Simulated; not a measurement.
# Magnetic state of CrB2 from several starts

Does CrB2 prefer parallel or opposed moments?

Main program and level: unnamed code; PBEsol; plane-wave spin-polarised DFT, collinear, PAW, self-consistent single point; PAW set soft_1.

## Step 1: Starting point

Symmetry: P6/mmm, No. 191, hexagonal system. The conventional cell has a = 2.970 Å, b = 2.970 Å, c = 3.070 Å, α = 90.00°, β = 90.00°, γ = 120.00°. Nearest to Cr lie 12 B at 2.30 Å. Nearest to B lie 3 B at 1.71 Å and 6 Cr at 2.30 Å. Farther neighbours are not listed.

## Step 2: Start 1: ferro +

The first start has every moment pointing the same way.

File input.yaml:

```yaml
crystal:
  lattice:
    - [2.97, 0.0, 0.0]
    - [-1.485, 2.5720954492, 0.0]
    - [0.0, 0.0, 3.07]
  atoms:
    - { symbol: Cr, position: [0.0, 0.0, 0.0], spin: 2.5 }
    - { symbol: B, position: [0.3333333333, 0.6666666667, 0.5] }
    - { symbol: B, position: [0.6666666667, 0.3333333333, 0.5] }
magnetization:
  spin_polarized: true
kpoints:
  mp_grid: { grid: [16, 16, 14] }
hamiltonian:
  xc: pbesol
  pseudopotentials: { kind: paw, paw: { folder: soft_1 }, xc_functional: pbe }
scf:
  occupations: { method: fermi_dirac, width: 0.1 }
  lower_state_search: "off"
checkpoint:
  write: ground.run
  compress: false
  write_wavefunctions: false
  write_every: 100000
```

Launch:

```sh
> dft run input.yaml --threads 4 --pin off --max-ram 8192MiB --backend cpu --events-out ev --progress --plain --runs-dir out
```

Numbers of over 12 decimals in the logs are rounded to 6 here.

What it wrote:

```text
Engine: dft, x86_64-unknown-linux-gnu
Pseudopotentials: kind: paw
Pseudopotential: Cr, paw, valence charge 14, recommended cutoff 420 eV (normal), soft_1/Cr.paw
Pseudopotential: B, paw, valence charge 3, recommended cutoff 420 eV (normal), soft_1/B.paw
Functional definition: PBEsol
  exchange = pbesol_x
  correlation = pbesol_c
Crystal: 3 atoms, lattice volume = 23.452 Å³
Basis set: ecut = 420 eV, 443 PW (Γ)
Bands: 16, of which v1, the nominal top of the filled ones, is band 10 counted from 1 (9 counted from 0)
Symmetry: 24 space group operations
Space group: P6/mmm (ITA 191), of the structure as read, at distance tolerance 2.9e-5 Å
Magnetic group: BNS 191.233 (UNI 1463), of the structure as read, at distance tolerance 2.9e-5 Å
k-points: 240 of 3584
Non-local potential: Cr, projectors of the file, l = 0: 3, l = 1: 2, l = 2: 3, l = 3: 1
Non-local potential: B, projectors of the file, l = 0: 2, l = 1: 2, l = 2: 1
PAW form: soft (Blöchl's): semilocal exchange-correlation on the pseudo side does not see the compensation charge
PAW frozen core: Cr, regenerated for the run's functional, and the local potential with it (the file was generated under x = pbe(κ = 0.804, μ = 0.219515), c = pbe(β = 0.066725))
PAW frozen core: B, regenerated for the run's functional, and the local potential with it (the file was generated under x = pbe(κ = 0.804, μ = 0.219515), c = pbe(β = 0.066725))
PAW one-centre angular grid: Cr, 590 points (default); XC on 64 Gauss nodes
PAW one-centre angular grid: B, 110 points (default); XC on 64 Gauss nodes
Initial density: superposition of atomic densities (chi_scale 0.1, normalization cell)
Starting moments: Σ|m| = 2.5 μB on 1 of 3 sites
Initial wavefunctions: pseudopotential atomic-orbital guess
Functional: x = pbesol(κ = 0.804, μ = 0.123457), c = pbesol(β = 0.046)
SCF iter   1: F=—  HF=-3661.332015 eV  |F-HF|=—  |Δ(HF+E_count)|=         —  Δρ=2.76e-1 (↑2.76e-1 ↓8.18e-2)  dr2=3.39e1  dr2_m=3.01e0  M=0.950 μB ∫|m|=1.009 μB  β_m=0.30  ethr=3.10e-3  ⟨swp⟩=4.2  Hψ=32613  notcnv=0
preconditioner: auto → none  [metal: Δε(μ)=0.007 eV  Ē_g=11.430 eV  σ=0.100 eV  W_gap=0.02  n_scr=8 (ndim 8)  ℏωp=26.6 eV  f_vac=0.000  D(μ)=1.55/eV (n_scr^D=20)  sad-step TF]
SCF iter   2: F=—  HF=-3656.238180 eV  |F-HF|=—  |Δ(HF+E_count)|=    5.09e0  Δρ=7.30e-2 (↑7.30e-2 ↓4.23e-2)  dr2=3.13e0  dr2_m=3.32e-1  M=1.499 μB ∫|m|=1.559 μB  β_m=0.30  ethr=3.10e-3  ⟨swp⟩=3.0  Hψ=21191  notcnv=0  defer=83
SCF iter   3: F=—  HF=-3655.639582 eV  |F-HF|=—  |Δ(HF+E_count)|=   5.99e-1  Δρ=3.51e-2 (↑1.83e-2 ↓3.51e-2)  dr2=1.51e-1  dr2_m=8.80e-2  M=1.551 μB ∫|m|=1.679 μB  β_m=1.00  ethr=3.10e-3  ⟨swp⟩=2.2  Hψ=14149  notcnv=0  defer=25
SCF iter   4: F=—  HF=-3655.605563 eV  |F-HF|=—  |Δ(HF+E_count)|=   3.40e-2  Δρ=1.15e-2 (↑1.15e-2 ↓5.11e-3)  dr2=2.77e-2  dr2_m=1.03e-2  M=1.460 μB ∫|m|=1.605 μB  β_m=0.30  ethr=7.55e-4  ⟨swp⟩=2.1  Hψ=17248  notcnv=0  defer=25
SCF iter   5: F=—  HF=-3655.616391 eV  |F-HF|=—  |Δ(HF+E_count)|=   1.08e-2  Δρ=9.27e-3 (↑3.33e-3 ↓9.27e-3)  dr2=2.06e-2  dr2_m=5.45e-3  M=1.448 μB ∫|m|=1.601 μB  β_m=0.30  ethr=1.39e-4  ⟨swp⟩=2.5  Hψ=12815  notcnv=0  defer=25
Mixer restart at iter 5: flushing history
spin-set hold released at iteration 5 (site moments contracting): the magnetisation degrees of freedom join the quasi-Newton model from the next iteration; the mixer history was flushed
SCF iter   6: F=—  HF=-3655.622328 eV  |F-HF|=—  |Δ(HF+E_count)|=   5.94e-3  Δρ=9.91e-3 (↑9.91e-3 ↓4.59e-3)  dr2=1.03e-2  dr2_m=1.08e-2  M=1.413 μB ∫|m|=1.550 μB  β_m=0.39  ethr=1.03e-4  ⟨swp⟩=2.5  Hψ=13847  notcnv=0  defer=24
SCF iter   7: F=—  HF=-3655.628884 eV  |F-HF|=—  |Δ(HF+E_count)|=   6.56e-3  Δρ=9.19e-3 (↑2.36e-3 ↓9.19e-3)  dr2=1.92e-2  dr2_m=5.62e-3  M=1.397 μB ∫|m|=1.538 μB  β_m=0.12  ethr=5.13e-5  ⟨swp⟩=2.5  Hψ=15267  notcnv=0  defer=20
SCF iter   8: F=—  HF=-3655.629817 eV  |F-HF|=—  |Δ(HF+E_count)|=   9.33e-4  Δρ=6.02e-3 (↑5.86e-3 ↓6.02e-3)  dr2=9.58e-5  dr2_m=7.53e-3  M=1.365 μB ∫|m|=1.493 μB  β_m=0.15  ethr=5.13e-5  ⟨swp⟩=2.3  Hψ=11670  notcnv=0  defer=20
SCF iter   9: F=—  HF=-3655.633709 eV  |F-HF|=—  |Δ(HF+E_count)|=   3.89e-3  Δρ=5.09e-3 (↑4.80e-3 ↓5.09e-3)  dr2=7.20e-5  dr2_m=5.22e-3  M=1.319 μB ∫|m|=1.436 μB  β_m=0.33  ethr=4.79e-7  ⟨swp⟩=2.0  Hψ=13182  notcnv=0  defer=20
SCF iter  10: F=—  HF=-3655.639221 eV  |F-HF|=—  |Δ(HF+E_count)|=   5.51e-3  Δρ=2.17e-3 (↑2.17e-3 ↓2.11e-3)  dr2=1.39e-4  dr2_m=9.38e-4  M=1.189 μB ∫|m|=1.276 μB  β_m=0.74  ethr=3.60e-7  ⟨swp⟩=2.5  Hψ=13465  notcnv=0  defer=20
SCF iter  11: F=—  HF=-3655.640266 eV  |F-HF|=—  |Δ(HF+E_count)|=   1.05e-3  Δρ=1.39e-3 (↑1.39e-3 ↓4.20e-4)  dr2=3.34e-4  dr2_m=1.56e-4  M=1.116 μB ∫|m|=1.185 μB  β_m=0.86  ethr=3.60e-7  ⟨swp⟩=2.1  Hψ=12840  notcnv=0  defer=20
SCF iter  12: F=—  HF=-3655.640393 eV  |F-HF|=—  |Δ(HF+E_count)|=   1.27e-4  Δρ=4.91e-4 (↑4.91e-4 ↓2.08e-4)  dr2=4.15e-5  dr2_m=1.12e-5  M=1.084 μB ∫|m|=1.147 μB  β_m=0.75  ethr=3.60e-7  ⟨swp⟩=2.1  Hψ=12215  notcnv=0  defer=20
SCF iter  13: F=—  HF=-3655.640384 eV  |F-HF|=—  |Δ(HF+E_count)|=   9.07e-6  Δρ=1.03e-4 (↑1.03e-4 ↓8.38e-5)  dr2=3.86e-6  dr2_m=1.12e-6  M=1.079 μB ∫|m|=1.141 μB  β_m=0.87  ethr=2.08e-7  ⟨swp⟩=2.3  Hψ=12172  notcnv=0  defer=19
SCF iter  14: F=—  HF=-3655.640385 eV  |F-HF|=—  |Δ(HF+E_count)|=   1.25e-6  Δρ=3.19e-5 (↑3.19e-5 ↓1.89e-5)  dr2=3.48e-8  dr2_m=1.24e-7  M=1.077 μB ∫|m|=1.139 μB  β_m=0.89  ethr=5.00e-10  ⟨swp⟩=1.8  Hψ=21937  notcnv=0
SCF iter  15: F=-3655.640385 eV  HF=-3655.640385 eV  |F-HF|=8.37e-9  |Δ(HF+E_count)|=   1.31e-7  Δρ=5.66e-6 (↑3.41e-6 ↓5.66e-6)  dr2=9.35e-9  dr2_m=1.34e-9  M=1.078 μB ∫|m|=1.140 μB  ethr=1.74e-10  ⟨swp⟩=2.4  Hψ=14855  notcnv=0
SCF 1 converged in 15 iterations: F = -3655.640385 eV  dr2 = 9.35e-9
  greatest PAW one-centre occupation: 1.000 electrons in one spin orbital (limit 2), on the Cr atom at site 0 (counted from 0), in its partial waves of l = 0
SCF converged after 15 iterations
Magnetization: 1.0776 μB (10.5388 up, 9.4612 down)
Absolute magnetization: 1.1397 μB (∫|ρ↑−ρ↓|, with the PAW one-centre terms)
Spin contamination: 0.0128 ħ² per cell (⟨S²⟩ above its minimum at these occupations)
Per-site moments (μB) at R_I (Å): [(1.010603, 0.949335), (-0.00885485, 0.707326), (-0.00885485, 0.707326)]
Free energy (F): -3655.640385 eV
Harris-Foulkes:  -3655.640385 eV  (|F-HF|=8.37e-9)
Internal energy: -3655.568960 eV  (E = F + TS)
E sigma→0 (E₀):  -3655.604673 eV
Entropy (-TS):   -0.071425 eV (-23.808 meV/atom)
Fermi energy:    16.394950 eV
--- Per-component energies (eV) ---
  E_band       = -139.658317
  E_kinetic    = 405.351816
  E_local      = -1381.340602  (includes V_loc(G=0)·N_el)
  E_nonlocal   = 60.148560
  E_hartree    = 639.132449
  E_xc         = -181.957035
  E_vxc        = -226.247646  (∫ρ·V_xc dr)
  E_paw        = -1341.740798  (= ΣΔE_a)
  E_vpaw       = -275.840529  (= ΣTr[D̂ρ^β])
  E_aug_tail   = 0.000958  (compensation charges beyond the density's cutoff)
  E_ewald      = -1855.353730
  E_core_change = 0.189422  (= ΣΔE_core)
  E_smearing   = -0.071425  (= −TS)
  E_closure    = 0.000000  (closes the sum)
  Σ components = -3655.640385   (vs F -3655.640385, Δ=0.00e0)
```

It took 5 s on 4 threads of Intel Xeon Platinum 8375C at 2.90GHz (Ice Lake), shared host; peak memory 0.53 GiB; 13 s of CPU time.

Site moment by atom:

```csv
atom,site moment (μB)
Cr1,1.01
B2,-0.01
B3,-0.01
```

The run ends ferromagnetic, with moments up to 1.01 μB.

## Step 3: Run 2 (antiferro q=(0,1/2,0) +−)

Wavevectors q are in fractions of the reciprocal vectors of the first cell as typed.

Now an order with opposed moments, at the same cutoff and smearing.

This order needs a doubled cell of 6 atoms.

input.yaml, the sections that differ from step 2:

```yaml
crystal:
  lattice:
    - [2.97, 0.0, 0.0]
    - [-2.97, 5.1441908984, 0.0]
    - [0.0, 0.0, 3.07]
  atoms:
    - { symbol: Cr, position: [0.0, 0.0, 0.0], spin: 2.5 }
    - { symbol: Cr, position: [0.0, 0.5, 0.0], spin: -2.5 }
    - { symbol: B, position: [0.3333333333, 0.3333333334, 0.5] }
    - { symbol: B, position: [0.3333333333, 0.8333333333, 0.5] }
    - { symbol: B, position: [0.6666666667, 0.1666666666, 0.5] }
    - { symbol: B, position: [0.6666666667, 0.6666666666, 0.5] }
kpoints:
  mp_grid: { grid: [16, 8, 14] }
output:
  write_density: true
  write_potential: true
  elf: true
  volumetric_format: npy
# magnetization, hamiltonian, scf, checkpoint: as in step 2
```

What it wrote:

```text
[...]
Crystal: 6 atoms, lattice volume = 46.904 Å³
Basis set: ecut = 420 eV, 895 PW (Γ)
Bands: 29, of which v1, the nominal top of the filled ones, is band 20 counted from 1 (19 counted from 0)
Symmetry: 8 space group operations
[...]
k-points: 328 of 1792
[...]
Starting moments: Σ|m| = 5 μB on 2 of 6 sites
Starting magnetic order: antiferromagnet; a translation exchanges its spin sublattices: spin-degenerate at every k-point
[...]
WARN: the translation (0, 0.5, 0) carries every atom to within crystal.symmetry.tolerance of an atom of its element with the starting moment reversed, but both spin channels are solved: site 2 translated lies 7.07e-11 (fractional; 2.57e-10 Å) from site 3 (counted from 0 in this solve's list of atoms, which can differ from the deck's where the deck declares a space group, asks for a supercell or sets defects), and one [...]
SCF iter   1: F=—  HF=-7322.755967 eV  |F-HF|=—  |Δ(HF+E_count)|=         —  Δρ=2.01e-1 (↑2.01e-1 ↓2.01e-1)  dr2=6.77e1  dr2_m=5.66e0  M=0.000 μB ∫|m|=2.159 μB  β_m=0.30  ethr=3.10e-3  ⟨swp⟩=5.7  Hψ=75507  notcnv=0  defer=7
[...]
spin=Collinear: Kerker preconditioning applied to the charge; magnetization (m = ρ↑ − ρ↓) channel mixes plain (no charge-response kernel on spin).
SCF iter   2: F=—  HF=-7312.566411 eV  |F-HF|=—  |Δ(HF+E_count)|=    1.02e1  Δρ=5.97e-2 (↑5.97e-2 ↓5.97e-2)  dr2=6.41e0  dr2_m=6.49e-1  M=0.000 μB ∫|m|=3.270 μB  β_m=0.30  ethr=3.10e-3  ⟨swp⟩=4.0  Hψ=52632  notcnv=0  defer=110
[...]
SCF iter  18: F=-7311.342720 eV  HF=-7311.342720 eV  |F-HF|=5.75e-9  |Δ(HF+E_count)|=   1.56e-8  Δρ=2.53e-6 (↑2.53e-6 ↓8.59e-7)  dr2=6.78e-9  dr2_m=5.61e-10  M=-0.000 μB ∫|m|=2.670 μB  ethr=2.55e-11  ⟨swp⟩=2.7  Hψ=35868  notcnv=0
SCF 1 converged in 18 iterations: F = -7311.342720 eV  dr2 = 6.78e-9
[...]
SCF converged after 18 iterations
an eigenvalue changed by more than its tolerance at an iteration that met the thresholds in force, so the SCF went on 2 times, its first undamped step at iteration 15: the last check found none over its tolerance
Magnetization: -0.0001 μB (20.0000 up, 20.0000 down)
Absolute magnetization: 2.6707 μB (∫|ρ↑−ρ↓|, with the PAW one-centre terms)
[...]
Per-site moments (μB) at R_I (Å): [(1.152423, 0.949335), (-1.152485, 0.949335), (0.00655301, 0.707326), (-0.00654992, 0.707326), (-0.00654992, 0.707326), (0.00655301, 0.707326)]
Free energy (F): -7311.342720 eV
[...]
Internal energy: -7311.236584 eV  (E = F + TS)
E sigma→0 (E₀):  -7311.289652 eV
Entropy (-TS):   -0.106137 eV (-17.689 meV/atom)
Fermi energy:    16.430312 eV
[...]
--- Band table (eV; the first three rows and the last of 656) ---
  k-point 0 ↑: bands = [... 16 lower, 13.5514, 13.6126, 15.7088, 16.3364, 16.6264, 16.8259, 17.5224, 18.8392, ... 5 higher]
  k-point 1 ↑: bands = [... 16 lower, 13.1686, 14.2607, 15.7902, 16.2126, 16.5985, 16.8280, 17.4513, 18.7225, ... 5 higher]
  k-point 2 ↑: bands = [... 16 lower, 13.1673, 14.8286, 15.7722, 15.9024, 16.7734, 16.8301, 17.2802, 18.3974, ... 5 higher]
  k-point 327 ↓: bands = [... 16 lower, 12.2746, 12.7695, 16.1285, 16.8845, 17.7818, 17.9971, 18.0339, 18.7145, ... 5 higher]
```

The job ended after 20 s (4 threads; peak memory 0.99 GiB).

Site moment by atom:

```csv
atom,site moment (μB)
Cr1,1.15
Cr2,-1.15
B3,0.01
B4,-0.01
B5,-0.01
B6,0.01
```

The run ends antiferromagnetic, with moments up to 1.15 μB, 10.3 meV an atom below the first run in free energy.

## Step 4: Start 3: antiferro q=(0,1/2,1/2) +−

The density is converged from the given moments; the state reached depends on that start.

This order needs a doubled cell of 6 atoms.

This run holds the same structure in another cell (c 3.070 → 4.272 Å, α 90.0 → 45.9°, β 90.0 → 110.3°).

input.yaml, the sections that differ from step 3:

```yaml
crystal:
  lattice:
    - [2.97, 0.0, 0.0]
    - [-2.97, 5.1441908984, 0.0]
    - [-1.485, 2.5720954492, 3.07]
  atoms:
    - { symbol: Cr, position: [0.0, 0.0, 0.0], spin: 2.5 }
    - { symbol: Cr, position: [0.0, 0.5, 0.0], spin: -2.5 }
    - { symbol: B, position: [0.3333333333, 0.0833333333, 0.5] }
    - { symbol: B, position: [0.3333333333, 0.5833333333, 0.5] }
    - { symbol: B, position: [0.6666666667, 0.9166666666, 0.5] }
    - { symbol: B, position: [0.6666666667, 0.4166666666, 0.5] }
kpoints:
  mp_grid: { grid: [15, 15, 15] }
# magnetization, hamiltonian, scf, checkpoint: as in step 3
# output: removed
```

What it wrote:

```text
[...]
Crystal: 6 atoms, lattice volume = 46.904 Å³
Basis set: ecut = 420 eV, 907 PW (Γ)
Bands: 29, of which v1, the nominal top of the filled ones, is band 20 counted from 1 (19 counted from 0)
Symmetry: 8 space group operations
[...]
k-points: 512 of 3375
[...]
Starting moments: Σ|m| = 5 μB on 2 of 6 sites
[...]
Per-site moments (μB) at R_I (Å): [(1.111064, 0.949335), (-1.111064, 0.949335), (6.161243965525722e-17, 0.707326), (-5.791934953544883e-17, 0.707326), (-6.033739037136844e-17, 0.707326), (1.3585645075683769e-17, 0.707326)]
Free energy (F): -7311.254058 eV
[...]
Internal energy: -7311.117303 eV  (E = F + TS)
E sigma→0 (E₀):  -7311.185680 eV
Entropy (-TS):   -0.136755 eV (-22.793 meV/atom)
Fermi energy:    16.503984 eV
[...]
[key lines of the parts left out:]
SCF converged after 14 iterations
Magnetization: 0.0000 μB (20.0000 up, 20.0000 down)
```

It took 11 s on 4 threads; peak memory 1.1 GiB.

Site moment by atom:

```csv
atom,site moment (μB)
Cr1,1.11
Cr2,-1.11
B3,0.00
B4,0.00
B5,0.00
B6,0.00
```

The run ends antiferromagnetic, with moments up to 1.11 μB, 4.45 meV an atom above the first run in free energy.

## Step 5: Start 4: antiferro q=(0,0,1/2) +−

The density is converged from the given moments; the state reached depends on that start.

The cell is doubled to 6 atoms to hold this order.

This run holds the same structure in another cell (b 5.940 → 2.970 Å, c 4.272 → 6.140 Å, α 45.9 → 90.0°, β 110.3 → 90.0°).

input.yaml, the sections that differ from step 4:

```yaml
crystal:
  lattice:
    - [2.97, 0.0, 0.0]
    - [-1.485, 2.5720954492, 0.0]
    - [0.0, 0.0, 6.14]
  atoms:
    - { symbol: Cr, position: [0.0, 0.0, 0.0], spin: 2.5 }
    - { symbol: Cr, position: [0.0, 0.0, 0.5], spin: -2.5 }
    - { symbol: B, position: [0.3333333333, 0.6666666667, 0.25] }
    - { symbol: B, position: [0.3333333333, 0.6666666667, 0.75] }
    - { symbol: B, position: [0.6666666667, 0.3333333333, 0.25] }
    - { symbol: B, position: [0.6666666667, 0.3333333333, 0.75] }
kpoints:
  mp_grid: { grid: [16, 16, 7] }
# magnetization, hamiltonian, scf, checkpoint: as in step 4
```

What it wrote:

```text
[...]
Crystal: 6 atoms, lattice volume = 46.904 Å³
Basis set: ecut = 420 eV, 909 PW (Γ)
Bands: 29, of which v1, the nominal top of the filled ones, is band 20 counted from 1 (19 counted from 0)
Symmetry: 24 space group operations
[...]
k-points: 120 of 1792
[...]
Starting moments: Σ|m| = 5 μB on 2 of 6 sites
[...]
Per-site moments (μB) at R_I (Å): [(1.135831, 0.949335), (-1.134439, 0.949335), (-1.077797864383886e-5, 0.707326), (-1.0777978643802322e-5, 0.707326), (-1.0777978643742298e-5, 0.707326), (-1.0777978643780828e-5, 0.707326)]
Free energy (F): -7311.241796 eV
[...]
Internal energy: -7311.069224 eV  (E = F + TS)
E sigma→0 (E₀):  -7311.155510 eV
Entropy (-TS):   -0.172572 eV (-28.762 meV/atom)
Fermi energy:    16.399595 eV
[...]
[key lines of the parts left out:]
SCF converged after 17 iterations
Magnetization: 0.0015 μB (20.0007 up, 19.9993 down)
```

The job ended after 5.5 s (4 threads; peak memory 0.64 GiB).

The run ends antiferromagnetic, with moments up to 1.14 μB, 6.50 meV an atom above the first run in free energy.

## Step 6: The states side by side

Lowest of the starts tried; no proof of the ground state. Ranking, by row:

```csv
typed order,final state,order kept,energy over the lowest (meV an atom),energy (meV a magnetic atom),largest moment (μB),net moment (μB a cell),atoms
"antiferro q=(0,1/2,0) +-",antiferromagnetic,yes,0,0,1.152,0,6
ferro +,ferromagnetic,yes,10.32,30.98,1.011,1.078,3
"antiferro q=(0,1/2,1/2) +-",antiferromagnetic,yes,14.78,44.33,1.111,0,6
"antiferro q=(0,0,1/2) +-",antiferromagnetic,yes,16.82,50.46,1.136,0.001,6
```

## Step 7: Check by the couplings

Couplings from a run on the lowest state (constrained moments), the nearest shells, then any above a tenth of the largest J:

```csv
pair,distance (Å),mean J (meV),range within the shell (meV)
Cr–Cr,2.97,0.760,4.2
Cr–Cr,3.07,6.67,0
Cr–Cr,4.27,-2.33,1.3
Cr–Cr,5.14,-1.33,0.98
Cr–Cr,5.94,-0.519,0.69
Cr–Cr,5.99,0.869,0.084
Cr–Cr,6.14,-0.0578,0
Cr–Cr,6.69,-0.0270,0.052
```

With E = −Σ J e·e over ordered pairs, summed pair by pair out to 10.29 Å, the orders cost (meV a magnetic atom):

```csv
typed order,self-consistent,from the couplings
"antiferro q=(0,1/2,0) +-",0.0,0.0
ferro +,31.0,37.6
"antiferro q=(0,1/2,1/2) +-",44.3,26.1
"antiferro q=(0,0,1/2) +-",50.5,31.7
```

## Step 8: What came out

```json
{
 "lowest state found": "antiferromagnetic (typed antiferro q=(0,1/2,0) +−)",
 "largest site moment in that state": "1.15 μB",
 "net moment a cell in that state": "0 μB",
 "next state": "ferromagnetic, 31.0 meV a magnetic atom higher"
}
```

Of the runs that finished, the antiferromagnetic state from the start «antiferro q=(0,1/2,0) +−» lies lowest, with moments up to 1.15 μB, 31 meV a magnetic atom below the next, a ferromagnetic state. A coupling run on the lowest state with moments reads a negative rotation (-13 meV a cell at q = (0.25, -0.25, 0.00) of its cell, a point of a coarse mesh), so another order, collinear or not, may lie lower; for orders in the ranking the self-consistent energies outweigh this reading. The couplings rank the orders otherwise than the self-consistent runs; why was not tested. These are free energies at a smearing of 0.1 eV; extrapolated to zero width the step to the next state is 40.2 meV a magnetic atom.

Caveats: The k meshes of the cells are not all equivalent, which blurs small differences. Only free energies at a smearing of 0.1 eV are compared; with states at the Fermi level the differences shift at zero width. Only 4 distinct collinear end states were compared; further patterns, canted and longer-period orders are not in the ranking. The cell is a database entry; whether it is the phase that this substance takes at low temperature was not checked, so the results belong to this structure alone. The program's own search for lower states was off in the run that this rests on.

[Logs and program files are shortened in this print: banners, set-up blocks, solver, clock and traceback lines can be left out without a mark of their own.]

[Logs are printed without paths, hosts, clocks, repeated set-up lines and the standing remarks that a program may print on its own settings, such as how far it seeks lower states.]

[Hosts, paths, dates, database ids (printed as entryN), source tags and the programs' standing remarks are cut or masked in the printed files.]

[Where a cell is said to come from a database of computed structures, the database is the Materials Project.]
